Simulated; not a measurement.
**Magnetic state of GdScSi from several starts**

A self-consistent run ends on one state, which hangs on the start. Several orders of GdScSi are therefore started and their energies compared.

Main program and level: unnamed code; PBEsol with U = 6 eV on Gd f; plane-wave spin-polarised DFT, collinear, default PAW files, self-consistent single point.

## Step 1: Starting point

The structure is tetragonal, space group I4/mmm (No. 139). Conventional cell: a = 4.228 Å, b = 4.228 Å, c = 15.584 Å, α = 90.00°, β = 90.00°, γ = 90.00°. Gd has 5 Si at 3.07 to 3.10 Å nearest. Nearest to Sc lie 4 Si at 2.87 Å and 4 Sc at 2.99 Å. Nearest to Si lie 4 Sc at 2.87 Å and 5 Gd at 3.07 to 3.10 Å. Farther neighbours are not listed.

## Step 2: Order 1, typed as ferro ++

The density is converged from the given moments; the state reached depends on that start.

All moments start parallel, the simplest order.

input.yaml reads:

```yaml
crystal:
  lattice:
    - [-2.1139590792, 2.1139590792, 7.7917795605]
    - [2.1139590792, -2.1139590792, 7.7917795605]
    - [2.1139590792, 2.1139590792, -7.7917795605]
  atoms:
    - { symbol: Gd, position: [0.67821398, 0.67821398, 0.0], spin: 7.0 }
    - { symbol: Gd, position: [0.32178602, 0.32178602, 0.0], spin: 7.0 }
    - { symbol: Sc, position: [0.0, 0.5, 0.5] }
    - { symbol: Sc, position: [0.5, 0.0, 0.5] }
    - { symbol: Si, position: [0.87551332, 0.87551332, 0.0] }
    - { symbol: Si, position: [0.12448668, 0.12448668, 0.0] }
magnetization:
  spin_polarized: true
kpoints:
  mp_grid: { grid: [14, 14, 14] }
hamiltonian:
  xc: pbesol
  hubbard:
    sites: [{ species: Gd, l: f, u_eff: 6.0 }]
    projectors: ortho-atomic
scf:
  occupations: { method: fermi_dirac, width: 0.1 }
  lower_state_search: "off"
checkpoint:
  write: ground.run
  compress: false
  write_wavefunctions: false
  write_every: 100000
```

Launch:

```bash
dft run input.yaml --threads 8 --pin off --max-ram 15360MiB --backend cpu --events-out ev --progress --plain --runs-dir out
```

Numbers of over 12 decimals in the logs are rounded to 6 here.

The log of the run:

```text
basis.fft_grid_basis auto: the FFT boxes are laid along the combinations [[1, 0, 1], [0, 1, 1], [0, 0, 1]] of the cell's own vectors, 4.228, 4.228 and 8.346 Å long. The dense box has 30×30×60 points. Along the cell's own vectors, as sized, it would have 60×60×60, 4.00 times as many. Of the 16 symmetry operations that the crystal satisfies within crystal.symmetry.tolerance (time reversal apart; of a slab, those that k [...]
Engine: dft, aarch64-unknown-linux-gnu
Pseudopotentials: kind: paw
Pseudopotential: Gd, paw, valence charge 18, recommended cutoff 420 eV (normal), Gd.paw
Pseudopotential: Sc, paw, valence charge 11, recommended cutoff 420 eV (normal), Sc.paw
Pseudopotential: Si, paw, valence charge 4, recommended cutoff 420 eV (normal), Si.paw
Functional definition: PBEsol
  exchange = pbesol_x
  correlation = pbesol_c
Crystal: 6 atoms, lattice volume = 139.280 Å³
Basis set: ecut = 420 eV, 2687 PW (Γ), FFT grids on a1+a3, a2+a3, a3
Bands: 48, of which v1, the nominal top of the filled ones, is band 33 counted from 1 (32 counted from 0)
Symmetry: 16 space group operations
Space group: I4/mmm (ITA 139), of the structure as read, at distance tolerance 5.2e-5 Å
Magnetic group: BNS 139.531 (UNI 1191), of the structure as read, at distance tolerance 5.2e-5 Å
k-points: 244 of 2744
Non-local potential: Gd, projectors of the file, l = 0: 3, l = 1: 2, l = 2: 2, l = 3: 3
Non-local potential: Sc, projectors of the file, l = 0: 3, l = 1: 2, l = 2: 3, l = 3: 1
Non-local potential: Si, projectors of the file, l = 0: 2, l = 1: 2, l = 2: 2
PAW form: soft (Blöchl's): semilocal exchange-correlation on the pseudo side does not see the compensation charge
PAW frozen core: Gd, regenerated for the run's functional, and the local potential with it (the file was generated under x = pbe(κ = 0.804, μ = 0.219515), c = pbe(β = 0.066725))
PAW frozen core: Sc, regenerated for the run's functional, and the local potential with it (the file was generated under x = pbe(κ = 0.804, μ = 0.219515), c = pbe(β = 0.066725))
PAW frozen core: Si, regenerated for the run's functional, and the local potential with it (the file was generated under x = pbe(κ = 0.804, μ = 0.219515), c = pbe(β = 0.066725))
PAW one-centre angular grid: Gd, 590 points (default); XC on 64 Gauss nodes
PAW one-centre angular grid: Sc, 590 points (default); XC on 64 Gauss nodes
PAW one-centre angular grid: Si, 110 points (default); XC on 64 Gauss nodes
Initial density: superposition of atomic densities (chi_scale 0.1, normalization cell, long waves kept (reshape's long-wave potential 0.00 eV rms))
Starting moments: Σ|m| = 14 μB on 2 of 6 sites
Initial wavefunctions: pseudopotential atomic-orbital guess
Functional: x = pbesol(κ = 0.804, μ = 0.123457), c = pbesol(β = 0.046)
SCF iter   1: F=—  HF=-23921.097018 eV  |F-HF|=—  |Δ(HF+E_count)|=         —  Δρ=2.05e-1 (↑1.68e-1 ↓2.05e-1)  dr2=8.56e0  dr2_m=4.41e1  M=15.395 μB ∫|m|=15.645 μB  β_m=1.00  ethr=3.10e-3  ⟨swp⟩=6.6  Hψ=99709  notcnv=0
preconditioner: auto → Kerker (q_TF=auto, 2.409 Å⁻¹)  [metal: Δε(μ)=0.002 eV  Ē_g=8.624 eV  σ=0.100 eV  W_gap=0.01  n_scr=32 (ndim 8)  ℏωp=19.9 eV  f_vac=0.000  D(μ)=5.51/eV (n_scr^D=50)]
spin=Collinear: Kerker preconditioning applied to the charge; magnetization (m = ρ↑ − ρ↓) channel mixes plain (no charge-response kernel on spin).
SCF iter   2: F=—  HF=-23912.893837 eV  |F-HF|=—  |Δ(HF+E_count)|=    8.20e0  Δρ=2.73e-2 (↑1.17e-2 ↓2.73e-2)  dr2=4.10e0  dr2_m=2.67e-1  M=15.354 μB ∫|m|=15.631 μB  β_m=1.00  ethr=3.10e-3  ⟨swp⟩=2.9  Hψ=54104  notcnv=0  defer=760
SCF iter   3: F=—  HF=-23918.614239 eV  |F-HF|=—  |Δ(HF+E_count)|=    5.72e0  Δρ=5.47e-3 (↑5.47e-3 ↓5.20e-3)  dr2=1.67e-1  dr2_m=4.59e-3  M=15.561 μB ∫|m|=15.825 μB  β_m=1.00  ethr=3.10e-3  ⟨swp⟩=3.8  Hψ=64210  notcnv=0  defer=543
SCF iter   4: F=—  HF=-23922.193503 eV  |F-HF|=—  |Δ(HF+E_count)|=    3.58e0  Δρ=3.18e-3 (↑3.18e-3 ↓2.63e-3)  dr2=5.61e-2  dr2_m=5.64e-3  M=15.610 μB ∫|m|=15.867 μB  β_m=1.00  ethr=2.53e-4  ⟨swp⟩=4.1  Hψ=63172  notcnv=0  defer=67
SCF iter   5: F=—  HF=-23923.988205 eV  |F-HF|=—  |Δ(HF+E_count)|=    1.79e0  Δρ=1.88e-3 (↑1.34e-3 ↓1.88e-3)  dr2=7.35e-3  dr2_m=1.09e-3  M=15.658 μB ∫|m|=15.917 μB  β_m=1.00  ethr=8.51e-5  ⟨swp⟩=2.3  Hψ=44791  notcnv=0  defer=57
SCF iter   6: F=—  HF=-23924.807831 eV  |F-HF|=—  |Δ(HF+E_count)|=   8.20e-1  Δρ=9.04e-4 (↑5.62e-4 ↓9.04e-4)  dr2=1.83e-3  dr2_m=4.81e-4  M=15.671 μB ∫|m|=15.931 μB  β_m=0.30  ethr=1.11e-5  ⟨swp⟩=2.2  Hψ=46595  notcnv=0  defer=51
SCF iter   7: F=—  HF=-23925.198645 eV  |F-HF|=—  |Δ(HF+E_count)|=   3.91e-1  Δρ=1.02e-3 (↑7.31e-4 ↓1.02e-3)  dr2=1.09e-3  dr2_m=8.10e-4  M=15.672 μB ∫|m|=15.931 μB  β_m=0.30  ethr=2.78e-6  ⟨swp⟩=2.4  Hψ=45090  notcnv=0  defer=50
Mixer restart at iter 7: flushing history
spin-set hold released at iteration 7 (site moments contracting): the magnetisation degrees of freedom join the quasi-Newton model from the next iteration; the mixer history was flushed
SCF iter   8: F=—  HF=-23925.391065 eV  |F-HF|=—  |Δ(HF+E_count)|=   1.92e-1  Δρ=1.04e-3 (↑6.56e-4 ↓1.04e-3)  dr2=6.47e-4  dr2_m=8.20e-4  M=15.673 μB ∫|m|=15.931 μB  β_m=0.65  ethr=1.65e-6  ⟨swp⟩=2.1  Hψ=44013  notcnv=0  defer=59
SCF iter   9: F=—  HF=-23925.583798 eV  |F-HF|=—  |Δ(HF+E_count)|=   1.93e-1  Δρ=8.41e-4 (↑8.41e-4 ↓2.56e-4)  dr2=6.65e-4  dr2_m=3.76e-4  M=15.677 μB ∫|m|=15.931 μB  β_m=0.63  ethr=9.80e-7  ⟨swp⟩=3.7  Hψ=58579  notcnv=0  defer=149
SCF iter  10: F=—  HF=-23925.583592 eV  |F-HF|=—  |Δ(HF+E_count)|=   2.07e-4  Δρ=2.02e-4 (↑2.02e-4 ↓1.88e-4)  dr2=2.02e-5  dr2_m=4.52e-5  M=15.682 μB ∫|m|=15.937 μB  β_m=0.71  ethr=9.80e-7  ⟨swp⟩=2.1  Hψ=44420  notcnv=0  defer=754
SCF iter  11: F=—  HF=-23925.583634 eV  |F-HF|=—  |Δ(HF+E_count)|=   4.24e-5  Δρ=1.17e-4 (↑1.17e-4 ↓4.95e-5)  dr2=1.42e-5  dr2_m=8.04e-6  M=15.684 μB ∫|m|=15.939 μB  β_m=0.85  ethr=3.07e-8  ⟨swp⟩=2.0  Hψ=39307  notcnv=0  defer=798
SCF iter  12: F=—  HF=-23925.583640 eV  |F-HF|=—  |Δ(HF+E_count)|=   6.35e-6  Δρ=3.54e-5 (↑3.54e-5 ↓2.87e-5)  dr2=2.05e-6  dr2_m=9.02e-7  M=15.687 μB ∫|m|=15.943 μB  β_m=0.76  ethr=2.15e-8  ⟨swp⟩=2.0  Hψ=30418  notcnv=0  defer=803
SCF iter  13: F=—  HF=-23925.583641 eV  |F-HF|=—  |Δ(HF+E_count)|=   1.79e-7  Δρ=1.57e-5 (↑1.57e-5 ↓1.35e-5)  dr2=2.13e-7  dr2_m=2.56e-7  M=15.688 μB ∫|m|=15.944 μB  β_m=0.88  ethr=3.11e-9  ⟨swp⟩=2.1  Hψ=35728  notcnv=0  defer=804
SCF iter  14: F=-23925.583641 eV  HF=-23925.583641 eV  |F-HF|=5.85e-8  |Δ(HF+E_count)|=   8.02e-7  Δρ=6.12e-6 (↑6.12e-6 ↓6.08e-6)  dr2=1.38e-8  dr2_m=4.60e-8  M=15.689 μB ∫|m|=15.945 μB  ethr=1.52e-10  ⟨swp⟩=8.4  Hψ=95591  notcnv=0
SCF 1 converged in 14 iterations: F = -23925.583641 eV  dr2 = 1.38e-8
  greatest PAW one-centre occupation: 0.998 electrons in one spin orbital (limit 2), on the Gd atom at site 1 (counted from 0), in its partial waves of l = 0
SCF converged after 14 iterations
Magnetization: 15.6895 μB (40.8447 up, 25.1553 down)
Absolute magnetization: 15.9505 μB (∫|ρ↑−ρ↓|, with the PAW one-centre terms)
Spin contamination: 0.0976 ħ² per cell (⟨S²⟩ above its minimum at these occupations)
Per-site moments (μB) at R_I (Å): [(7.268260, 1.268283), (7.268260, 1.268283), (0.111093, 1.183538), (0.111093, 1.183538), (-0.054197, 1.183538), (-0.054197, 1.183538)]
Free energy (F): -23925.583641 eV
Harris-Foulkes:  -23925.583641 eV  (|F-HF|=5.85e-8)
Internal energy: -23925.430983 eV  (E = F + TS)
E sigma→0 (E₀):  -23925.507312 eV
Entropy (-TS):   -0.152658 eV (-25.443 meV/atom)
Fermi energy:    10.973141 eV
--- Per-component energies (eV) ---
  E_band       = -406.251054
  E_kinetic    = 1413.950881
  E_local      = -6134.229957  (includes V_loc(G=0)·N_el)
  E_nonlocal   = 793.545392
  E_hartree    = 2432.484315
  E_xc         = -782.680772
  E_vxc        = -859.849034  (∫ρ·V_xc dr)
  E_hubbard    = 0.133528  (on-site DFT+U / exact-exchange correction)
  E_vhub       = -41.781563  (the Hubbard potential's part of the band-sum identity)
  E_paw        = -15551.164394  (= ΣΔE_a)
  E_vpaw       = -442.852258  (= ΣTr[D̂ρ^β])
  E_aug_tail   = 0.000033  (compensation charges beyond the density's cutoff)
  E_ewald      = -6099.113523
  E_core_change = 1.643513  (= ΣΔE_core)
  E_smearing   = -0.152658  (= −TS)
  E_closure    = -0.000000  (closes the sum)
  Σ components = -23925.583641   (vs F -23925.583641, Δ=0.00e0)
Occupation matrices written to <dir>
```

Run time: 60 s. Hardware: 8 threads of Arm Neoverse V1, shared host; peak memory 2.8 GiB; 7 min of CPU time.

In the SCF lines HF is the Harris–Foulkes energy and dr2 the Hartree energy of the density residual, in eV; the loop may stop once dr2 is under the threshold and the program's other checks hold. Hψ counts applications of the Hamiltonian.

Site moment by atom:

```tsv
atom	site moment (μB)
Gd1	7.27
Gd2	7.27
Sc3	0.11
Sc4	0.11
Si5	-0.05
Si6	-0.05
```

The run ends ferromagnetic, with moments up to 7.27 μB.

## Step 3: Order 2, typed as antiferro +−

Opposed moments come next; the k mesh has the same density, so that energies compare.

input.yaml, as its differences from that of step 2:

```diff
@@ -7,3 +7,3 @@
     - { symbol: Gd, position: [0.67821398, 0.67821398, 0.0], spin: 7.0 }
-    - { symbol: Gd, position: [0.32178602, 0.32178602, 0.0], spin: 7.0 }
+    - { symbol: Gd, position: [0.32178602, 0.32178602, 0.0], spin: -7.0 }
     - { symbol: Sc, position: [0.0, 0.5, 0.5] }
```

The log of the run:

```text
[...]
Crystal: 6 atoms, lattice volume = 139.280 Å³
Basis set: ecut = 420 eV, 2687 PW (Γ), FFT grids on a1+a3, a2+a3, a3
Bands: 48, of which v1, the nominal top of the filled ones, is band 33 counted from 1 (32 counted from 0)
Symmetry: 8 space group operations
[...]
k-points: 244 of 2744 (time reversal used)
[...]
Starting moments: Σ|m| = 14 μB on 2 of 6 sites
Starting magnetic order: antiferromagnet; an inversion exchanges its spin sublattices: spin-degenerate at every k-point
[...]
SCF iter   1: F=—  HF=-23921.066858 eV  |F-HF|=—  |Δ(HF+E_count)|=         —  Δρ=1.88e-1 (↑1.88e-1 ↓1.88e-1)  dr2=1.13e1  dr2_m=4.42e1  M=0.000 μB ∫|m|=14.892 μB  β_m=1.00  ethr=3.10e-3  ⟨swp⟩=6.2  Hψ=108952  notcnv=0  defer=116
[...]
SCF iter  14: F=-23925.427334 eV  HF=-23925.427334 eV  |F-HF|=1.48e-8  |Δ(HF+E_count)|=   1.99e-8  Δρ=1.56e-6 (↑1.55e-6 ↓1.56e-6)  dr2=2.17e-8  dr2_m=1.84e-9  M=-0.000 μB ∫|m|=14.783 μB  ethr=1.52e-10  ⟨swp⟩=10.6  Hψ=103497  notcnv=0
SCF 1 converged in 14 iterations: F = -23925.427334 eV  dr2 = 2.17e-8
[...]
SCF converged after 14 iterations
Magnetization: -0.0000 μB (33.0000 up, 33.0000 down)
Absolute magnetization: 14.7907 μB (∫|ρ↑−ρ↓|, with the PAW one-centre terms)
[...]
Per-site moments (μB) at R_I (Å): [(7.122093, 1.268283), (-7.122094, 1.268283), (-5.447648363705306e-7, 1.183538), (-5.44764835918912e-7, 1.183538), (0.027163, 1.183538), (-0.027163, 1.183538)]
Free energy (F): -23925.427334 eV
[...]
Internal energy: -23925.186598 eV  (E = F + TS)
E sigma→0 (E₀):  -23925.306966 eV
Entropy (-TS):   -0.240735 eV (-40.123 meV/atom)
Fermi energy:    10.983822 eV
[...]
Occupation matrices written to <dir>
```

Wall time 96 s (8 threads); peak memory 2.9 GiB.

Site moment by atom:

```tsv
atom	site moment (μB)
Gd1	7.12
Gd2	-7.12
Sc3	0.00
Sc4	0.00
Si5	0.03
Si6	-0.03
```

The run ends antiferromagnetic, with moments up to 7.12 μB, 26.1 meV an atom above the first run in free energy.

## Step 4: Order 3, typed as antiferro q=(1/2,1/2,1/2) +−−+

Wavevectors q are in fractions of the reciprocal vectors of the first cell as typed.

This order needs a doubled cell of 12 atoms.

input.yaml, the sections that differ from step 3:

```yaml
crystal:
  lattice:
    - [-4.2279181584, 4.2279181584, 15.583559121]
    - [0.0, 0.0, 15.583559121]
    - [0.0, 4.2279181584, 0.0]
  atoms:
    - { symbol: Gd, position: [0.0, 0.67821398, 0.0], spin: 7.0 }
    - { symbol: Gd, position: [0.5, 0.67821398, 0.0], spin: -7.0 }
    - { symbol: Gd, position: [0.0, 0.32178602, 0.0], spin: -7.0 }
    - { symbol: Gd, position: [0.5, 0.32178602, 0.0], spin: 7.0 }
    - { symbol: Sc, position: [0.5, 0.5, 0.5] }
    - { symbol: Sc, position: [0.0, 0.5, 0.5] }
    - { symbol: Sc, position: [0.0, 0.0, 0.5] }
    - { symbol: Sc, position: [0.5, 0.0, 0.5] }
    - { symbol: Si, position: [0.0, 0.87551332, 0.0] }
    - { symbol: Si, position: [0.5, 0.87551332, 0.0] }
    - { symbol: Si, position: [0.0, 0.12448668, 0.0] }
    - { symbol: Si, position: [0.5, 0.12448668, 0.0] }
kpoints:
  mp_grid: { grid: [7, 14, 14] }
# magnetization, hamiltonian, scf, checkpoint: as in step 3
```

The log of the run:

```text
[...]
Crystal: 12 atoms, lattice volume = 278.561 Å³
Basis set: ecut = 420 eV, 5385 PW (Γ), FFT grids on a1−a2−a3, a2, a3
Bands: 96, of which v1, the nominal top of the filled ones, is band 66 counted from 1 (65 counted from 0)
Symmetry: 16 space group operations
[...]
k-points: 144 of 1372
[...]
Starting moments: Σ|m| = 28 μB on 4 of 12 sites
[...]
Free energy (F): -47851.120975 eV
[...]
Internal energy: -47850.753725 eV  (E = F + TS)
E sigma→0 (E₀):  -47850.937350 eV
Entropy (-TS):   -0.367251 eV (-30.604 meV/atom)
Fermi energy:    11.020923 eV
[...]
Occupation matrices written to <dir>
[key lines of the parts left out:]
SCF converged after 14 iterations
Magnetization: 0.0000 μB (66.0000 up, 66.0000 down)
```

It took 1.7 min on 8 threads; peak memory 6.1 GiB.

Site moment by atom:

```tsv
atom	site moment (μB)
Gd1	7.26
Gd2	-7.26
Gd3	-7.26
Gd4	7.26
Sc5	0.00
Sc6	0.00
Sc7	0.00
Sc8	0.00
Si9	-0.04
Si10	0.04
Si11	0.04
Si12	-0.04
```

The run ends antiferromagnetic, with moments up to 7.26 μB, 3.86 meV an atom above the first run in free energy.

(Part 1 of 2 ends here.)

[Logs and program files are shortened in this print: banners, set-up blocks, solver, clock and traceback lines can be left out without a mark of their own.]

[Logs are printed without paths, hosts, clocks, repeated set-up lines and the standing remarks that a program may print on its own settings, such as how far it seeks lower states.]

[Hosts, paths, dates, database ids (printed as entryN), source tags and the programs' standing remarks are cut or masked in the printed files.]

[Where a cell is said to come from a database of computed structures, the database is the Materials Project.]
